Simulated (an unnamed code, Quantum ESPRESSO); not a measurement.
**SiO2 (001), quartz: a film clamped to its substrate**

A thin film takes the in-plane lattice of its substrate and is free along the normal. How do the free axis and the stress follow the misfit? The strained cell has c along the film normal; unstrained it is a = 4.9503 Å, b = 4.9503 Å, c = 5.4426 Å, α = 90.00°, β = 90.00°, γ = 120.00°, with 9 atoms.

Calculated with the unnamed code, PBEsol, PAW files of the set soft_1, cutoff 600 eV, Fermi–Dirac smearing 0.02 eV, k-mesh 7×7×5, no spin polarisation, no spin-orbit coupling.

Relaxed positions at 0 %:

```
atom       x       y       z
  Si  0.4705  0.0000  0.6667
  Si  0.0000  0.4705  0.3333
  Si  0.5295  0.5295  0.0000
   O  0.4126  0.2667  0.7857
   O  0.7333  0.1459  0.4524
   O  0.8541  0.5874  0.1190
   O  0.2667  0.4126  0.2143
   O  0.1459  0.7333  0.5476
   O  0.5874  0.8541  0.8810
```

```csv
ε∥ (%),a (Å),c (Å),ε⊥ (%),"σ (GPa, tension positive)"
−3,4.8018,5.4769,0.629,−2.68
−2,4.8513,5.4639,0.392,−1.71
0,4.9503,5.4426,0.000,0.00
1,4.9998,5.4329,−0.179,0.76
2,5.0493,5.4250,−0.323,1.45
3,5.0988,5.4210,−0.397,2.04
```

**Question.** A film of this kind shows the reflection with d = c/6 at 2θ = 115.919° (Cu Kα1, λ = 1.5406 Å). What are its in-plane strain and stress?

Least squares with y = y0 + y1 ε + y2 ε² (ε in %) gives ε⊥ = −0.014 + (−0.1736) ε + (0.0140) ε² and σ = 0.01 + (0.788) ε + (−0.036) ε² GPa. The linear terms put the ratio of free to applied strain at −0.174 and the biaxial modulus at 79 GPa.

Bragg's law gives c = 6λ/(2 sin θ) = 5.4523 Å, so ε⊥ = 0.179 %. Solving the quadratic for the root near zero gives ε∥ = −1.02 % and σ = −0.84 GPa. The run was made at −1 % and its stress is −0.82 GPa.

With c as the unique axis, zero normal stress gives ε⊥/ε∥ = −2C13/C33 for relaxed atoms, so 2C13/C33 is about 0.17.

The negative ε² term means that the crystal stiffens in compression and softens in tension.

The same fit over all rows at other levels or in other programs gives the strain ratio = −0.180 with PBEsol (Quantum ESPRESSO, GBRV) and −0.163 with PBEsol (Quantum ESPRESSO, PseudoDojo).

Measured cost of this study's runs, whether or not they are used above (PBEsol, SiO2, 9 atoms, k-mesh 7×7×5), on shared hosts:

| program | run | cutoff | hardware | runs | wall time |
| --- | --- | --- | --- | --- | --- |
| unnamed code | cell relaxation | 600 eV | 4 threads of Arm Neoverse V1 | 1 | 27 s |
| unnamed code | cell relaxation and bands | 600 eV | 4 threads of Arm Neoverse V1 | 7 | 20 to 42 s each |

[Logs are printed without paths, hosts, clocks, repeated set-up lines and the standing remarks that a program may print on its own settings, such as how far it seeks lower states.]

[This study's Quantum ESPRESSO runs used version 7.5.]
